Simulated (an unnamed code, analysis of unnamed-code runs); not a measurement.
# MgF2 (P4_2/mnm), nudged elastic band: F_i by the interstitialcy path (q = −1), part 2 of 2

Aim: the barrier of one jump in MgF2 (P4_2/mnm) at charge −1: F_i by the interstitialcy path. The model is a cell of 72 host atoms with 1 F put in; F is the atom that moves.

unnamed code; plane-wave PAW DFT, PBEsol; nudged elastic band between two relaxed defect structures at fixed charge in a uniform background; PAW set soft_1.

So far, barrier forward (eV): step 4 (nudged elastic band, charge −1, PBEsol) 0.0311; step 6 (barrier from single points, PBEsol, denser k-mesh) 0.0310; step 8 (barrier from single points, r2SCAN) 0.0338.

## 9. Single point at the top of the path, PBEsol

A single point at the top of the band gives the levels near the gap and the populations there.

This step: plane-wave PAW DFT, PBEsol; single point of a defect supercell on a structure of the PBEsol path; PAW set soft_1.

Contents of qm1.top.probe/input.yaml:

```yaml
crystal:
  lattice:
    - [9.27873723, 0.0, 0.0]
    - [0.0, 9.27873723, 0.0]
    - [0.0, 0.0, 9.19092355]
  atoms:
    - { symbol: Mg, position: [0.2528537, 0.25433858, 0.16779266] }
    - { symbol: Mg, position: [0.00247347, -0.0076258, -0.00477542] }
[... 3 atom lines left out ...]
    - { symbol: F, position: [0.11305734, 0.41562821, 0.15942297] }
[... 1 atom line left out ...]
    - { symbol: Mg, position: [-0.0060814, 0.01939126, 0.32768584] }
[... 2 atom lines left out ...]
    - { symbol: F, position: [0.17009988, 0.14349773, 0.33434264] }
    - { symbol: F, position: [0.09678162, 0.39935919, 0.50055181] }
[... 13 atom lines left out ...]
    - { symbol: Mg, position: [-0.017754, 0.48144936, 0.33258149] }
[... 10 atom lines left out ...]
    - { symbol: Mg, position: [0.75981254, 0.24780451, 0.16797446] }
[... 1 atom line left out ...]
    - { symbol: F, position: [0.85254581, 0.34820541, -0.00077291] }
    - { symbol: F, position: [0.87923899, 0.06640652, 0.14594891] }
[... 2 atom lines left out ...]
    - { symbol: Mg, position: [0.74761486, 0.25933639, 0.49801602] }
[... 1 atom line left out ...]
    - { symbol: F, position: [0.7675866, 0.43068846, 0.36967784] }
    - { symbol: F, position: [0.89464703, 0.09707346, 0.50667555] }
[... 26 atom lines left out ...]
    - { symbol: F, position: [-0.06718246, 0.26663952, 0.29456384] }
total_charge: -1
basis:
  ecutwfc: 420
  xc_grid: 2
hamiltonian:
  xc: pbesol
  pseudopotentials: { kind: paw, paw: { folder: soft_1 }, xc_functional: pbe }
kpoints:
  mp_grid: { grid: [1, 1, 1], shift: [0.25, 0.25, 0.25] }
scf:
  occupations: { method: fixed }
  max_iter: 120
output:
  forces: true
  eigenvalues: true
  eigenstates: { localisation: true }
  populations: true
  write_density: true
  write_potential: true
  volumetric_format: npy
  elf: true
checkpoint:
  write: "../qm1.top.probe.run"
  compress: false
  write_wavefunctions: false
  write_every: 100000
```

Launch:

```
$ dft run input.yaml --threads 4 --pin off --max-ram 8478MiB --backend cpu --events-out ev --progress --plain --runs-dir out
```

Wall time 28 s (4 threads of Arm Neoverse V1, shared host); peak memory 1.6 GiB; 1.8 min of CPU time.

Numbers from this step:

| Property | Result |
| --- | --- |
| free energy | -85223.3314 eV |

States next to the filling edge at the first k-point, on the run's own zero (eigenstates.tsv). The participation number counts the atoms that a state is spread over, of 73; bands count from 0.

```csv
spin,band,energy (eV),occupation,participation,largest share on,share
both,286,2.263,2.00,7.4,F29,0.34
both,287,2.391,2.00,9.5,F45,0.22
both,288,2.426,2.00,8.7,F45,0.19
both,289,2.719,2.00,5.9,F73,0.28
both,290,2.798,2.00,4.5,F73,0.34
both,291,3.513,2.00,3.0,F73,0.41
both,292,9.822,0.00,71.1,F72,0.02
both,293,11.056,0.00,59.4,F21,0.03
both,294,11.063,0.00,59.0,F5,0.03
both,295,11.151,0.00,69.4,F58,0.02
both,296,12.072,0.00,68.8,F36,0.02
```

Under PBEsol at one point at (¼, ¼, ¼), the highest filled state is spread over 3 of 73 atoms, and the lowest empty one, 6.31 eV above it, is spread over 71 of 73 atoms.

Löwdin populations of the atoms near the centre, and their excess over far atoms of the same element, which can also hold differences between inequivalent host sites (the log counts sites from 0):

```csv
atom,distance from the centre (Å),electrons,excess
F73,0.31,7.768,-0.009
Mg26,1.81,8.358,0.011
Mg37,1.96,8.356,0.009
F45,2.03,7.768,-0.010
F6,2.39,7.775,-0.003
Mg43,2.53,8.356,0.009
F40,2.58,7.776,-0.002
F12,2.67,7.776,-0.002
```

ELF in the ab plane at fractional z = 0.292, through the centre, with atoms of Mg and F within 0.45 Å of it. It is the smooth field of the valence electrons, not physical close to the nuclei.

Ten even steps from '_' (0.01) to '@' (0.80), each cell a mean:
```
--..____________::::..__----::____________::::..__::
____::::..__..++%%%%##::__..__..::..__..++%%%%##::__
__..::::..__--%%@@@@@@**..__..::::____::%%@@@@@@##..
____....____--%%@@@@@@%%::____________--%%@@@@@@%%::
____________::**@@@@@@**..____________..**@@@@@@**..
____..----..__::++##++::____..==****--__..++**++::__
__::**%%%%**::____..________==%%@@@@%%--____..______
__++@@@@@@@@++..____________++@@@@@@@@**..__________
__++@@@@@@@@**..__..::::____==@@@@@@@@++____..::..__
__::##@@@@%%==____::--::____..++%%%%++::____..::::__
..__::++++==..____..::..__....__::::..________..__..
--..____________________::----..____..--==::____::--
--..__..______..::::..__::----..__..==##%%**::__::--
::__..::..____==##%%##::__....____..==%%@@##--__..::
____....____::##@@@@@@##..____....__--##%%==....::..
==..________--%%@@@@@@%%::____..____..----..::##@@%%
%%::________..**@@@@@@**::________________::##@@%%@@
@@--__..--::__..++**++::______..--==::____--@@@@##@@
##..::**%%##--____..________::**@@@@##--__::##@@@@@@
--__++@@@@@@%%::____________==@@@@@@@@##..__--**####
__..##@@@@@@%%--____::::____--@@@@@@@@##..____......
..__==@@@@@@##::__..--::____..**@@@@%%++__________..
--::..==****--______..__::::..__==++==..________..--
--::__________________..------__________________::--
```
Columns run along a (9.3 Å), rows up along b (9.3 Å). Atoms in or near the plane, at fractional coordinates: Mg at (0.99, 0.02), F at (0.35, 0.35), F at (0.17, 0.14), Mg at (0.98, 0.48), F at (0.35, 0.85), F at (0.15, 0.65), Mg at (0.50, 0.00), F at (0.65, 0.15), Mg at (0.52, 0.49), F at (0.85, 0.85), F at (0.64, 0.67), F at (0.93, 0.27).

Valence density in the ab plane at fractional z = 0.292, through the centre, with atoms of Mg and F within 0.45 Å of it. It is the smooth field of the valence electrons, not physical close to the nuclei.

Ten steps, logarithmic in the rise over the least value, from '0' (0 e/Å³) to '9' (12 e/Å³), each cell a mean:
```
63100000111278510000011126
11110002343222211000234321
01110014675310111001367631
00000024786310000001478631
00000013565200000111356520
00111112332100013321123210
01244321110000146642111000
02477531000000258863100000
02578631001100257752000100
01356420011111134421001111
31122100001124411110001123
73100000000158730011211158
84100000111158731123431169
52110002343223311124532135
11100013676311111123331122
21000014787310000011212454
41000013565200000000124787
52011112232100011211125898
31134421110000024542114686
11357641000000147763111343
11368742001100247863100111
32246531001111135542000012
85122210001256412210000148
96100000000389710000000159
```
Columns run along a (9.3 Å), rows up along b (9.3 Å). Atoms in or near the plane, at fractional coordinates: Mg at (0.99, 0.02), F at (0.35, 0.35), F at (0.17, 0.14), Mg at (0.98, 0.48), F at (0.35, 0.85), F at (0.15, 0.65), Mg at (0.50, 0.00), F at (0.65, 0.15), Mg at (0.52, 0.49), F at (0.85, 0.85), F at (0.64, 0.67), F at (0.93, 0.27).

Electrostatic potential energy in the ab plane at fractional z = 0.292, through the centre, with atoms of Mg and F within 0.45 Å of it. With pseudopotentials it is smooth inside the atoms' cores, unlike the true potential.

Values in eV, 13 rows by 16 columns, each cell a mean:
```
-14   3   9  11  11   8   4 -15 -23  -1   8  10  11   8   4 -11
  8   9  10   9   5 -21 -10   6   6   8   9   9   5 -21 -11   8
 11  11   9   6   4 -10   0  10  11  10   9   7   4  -8   0  11
 11   9  -2   3   5   7  10  11  11   4 -12   1   5   7  10  11
  9  -1 -28  -5   8   9  10   9   8  -3 -24  -2   9   9   9   9
 -3   6   4  10  11  10   7  -1 -11   0   7  10  11   9   5  -5
-30   2   9  11  11  10   6 -16 -37 -15   6  10   9   8  -3 -36
 -9   5   9  10   9  -3   0   1  -7   1   8   9   3   8   3 -12
  8  10   9   8   3 -24 -12   9   9   9   9   8   8   8  -4  -8
  5  11   8   5   5   4   8  11  11  10   8   5   5   5 -28 -32
  9   8 -13  -9   6   8  10  10  10   3 -22  -7   6   8   3   1
 -6   4 -13  -7   9  10   7   3   1   2 -11   1  10   9   6  -4
-36  -3   8  11  11   9   3 -24 -32  -5   8  10  11   9   0 -33
```
Columns run along a (9.3 Å; values clipped at the 3rd and 97th percentile), rows up along b (9.3 Å). Atoms in or near the plane, at fractional coordinates: Mg at (0.99, 0.02), F at (0.35, 0.35), F at (0.17, 0.14), Mg at (0.98, 0.48), F at (0.35, 0.85), F at (0.15, 0.65), Mg at (0.50, 0.00), F at (0.65, 0.15), Mg at (0.52, 0.49), F at (0.85, 0.85), F at (0.64, 0.67), F at (0.93, 0.27).

The distance between the highest filled and the lowest empty level goes from 6.70 eV at the start to 6.31 eV at the top.

## 10. Saddle search from image 3

A minimum-mode search from an image of the band needs no end points, and checks the top by another method.

This step: plane-wave PAW DFT, PBEsol; minimum-mode saddle search in a defect supercell, started from an image of the band; PAW set soft_1.

Contents of qm1.saddle/input.yaml:

```yaml
crystal:
  lattice:
    - [9.27873723, 0.0, 0.0]
    - [0.0, 9.27873723, 0.0]
    - [0.0, 0.0, 9.19092355]
  atoms:
    - { symbol: Mg, position: [0.2528537, 0.25433858, 0.16779266] }
    - { symbol: Mg, position: [0.00247347, -0.0076258, -0.00477542] }
    - { symbol: F, position: [0.34894895, 0.3466205, -0.00398561] }
    - { symbol: F, position: [0.40545957, 0.1014705, 0.16530698] }
    - { symbol: F, position: [0.14962164, 0.15132931, 0.00361491] }
    - { symbol: F, position: [0.11305734, 0.41562821, 0.15942297] }
    - { symbol: Mg, position: [0.25528837, 0.25310229, 0.50003915] }
    - { symbol: Mg, position: [-0.0060814, 0.01939126, 0.32768584] }
[... 61 atom lines left out ...]
    - { symbol: F, position: [0.90151372, 0.59605367, 0.8314511] }
    - { symbol: F, position: [0.65151183, 0.64922878, 0.66196825] }
    - { symbol: F, position: [0.59733398, 0.89952946, 0.83350759] }
    - { symbol: F, position: [-0.06718246, 0.26663952, 0.29456384] }
total_charge: -1
basis:
  ecutwfc: 420
  xc_grid: 2
hamiltonian:
  xc: pbesol
  pseudopotentials: { kind: paw, paw: { folder: soft_1 }, xc_functional: pbe }
kpoints:
  mp_grid: { grid: [1, 1, 1], shift: [0.25, 0.25, 0.25] }
scf:
  occupations: { method: fixed }
  max_iter: 120
output:
  forces: true
saddle:
  mode_guess:
    - [0.0052, 0.0333, -0.0065]
    - [0.0452, -0.0107, 0.0051]
[... 3 atom lines left out ...]
    - [-0.1485, -0.1001, 0.0664]
[... 1 atom line left out ...]
    - [0.026, -0.1101, 0.0457]
[... 2 atom lines left out ...]
    - [-0.1635, 0.1234, -0.0441]
    - [-0.0308, 0.0419, -0.0045]
[... 13 atom lines left out ...]
    - [-0.1193, 0.0914, 0.0567]
[... 10 atom lines left out ...]
    - [-0.0641, -0.096, -0.1205]
[... 1 atom line left out ...]
    - [-0.0098, -0.0228, -0.0264]
    - [0.1483, 0.0935, 0.0426]
[... 2 atom lines left out ...]
    - [0.0916, 0.053, -0.1065]
[... 1 atom line left out ...]
    - [-0.2338, 0.4032, 0.219]
    - [0.0045, -0.068, 0.005]
[... 26 atom lines left out ...]
    - [-0.422, 0.1887, 0.2701]
  f_tol: 0.05
  max_steps: 30
  order_check: false
  dr2_threshold: 1.0e-08
```

The job ended after 7.1 min (4 threads; peak memory 1.6 GiB).

The run was cut off at its time limit.

The program's message: “Error: SIGTERM received: cancelled by the caller after 1 completed SCF iterations”

## 11. What came out

| Quantity | Value |
| --- | --- |
| barrier forward | 0.03 eV |
| barrier backward | 0.04 eV |
| end less start | 0.00 eV |
| hop length | 1.17 Å |
| band iterations, as the log counts them | 8 |
| barrier from single points, PBEsol, denser k-mesh | 0.03 eV |
| barrier from single points, r2SCAN | 0.03 eV |

The top of the band lies 0.03 eV above the start and 0.04 eV above the end. At the top F73 stands 1.99 Å from its nearest Mg, 0.24 Å closer than at the start. Across functionals on this path (PBEsol 0.031 and r2SCAN 0.034 eV) the forward values spread by 0.003 eV. The order of the top as a saddle was not checked for all atoms, so a bent path could be lower. No image-charge correction is applied; it largely cancels along a path if the charge stays localised alike. Keep in mind: one k-point off the zone centre stands for the whole zone.

[Logs are printed without paths, hosts, clocks, repeated set-up lines and the standing remarks that a program may print on its own settings, such as how far it seeks lower states.]

[Hosts, paths, dates, database ids (printed as entryN), source tags and the programs' standing remarks are cut or masked in the printed files.]
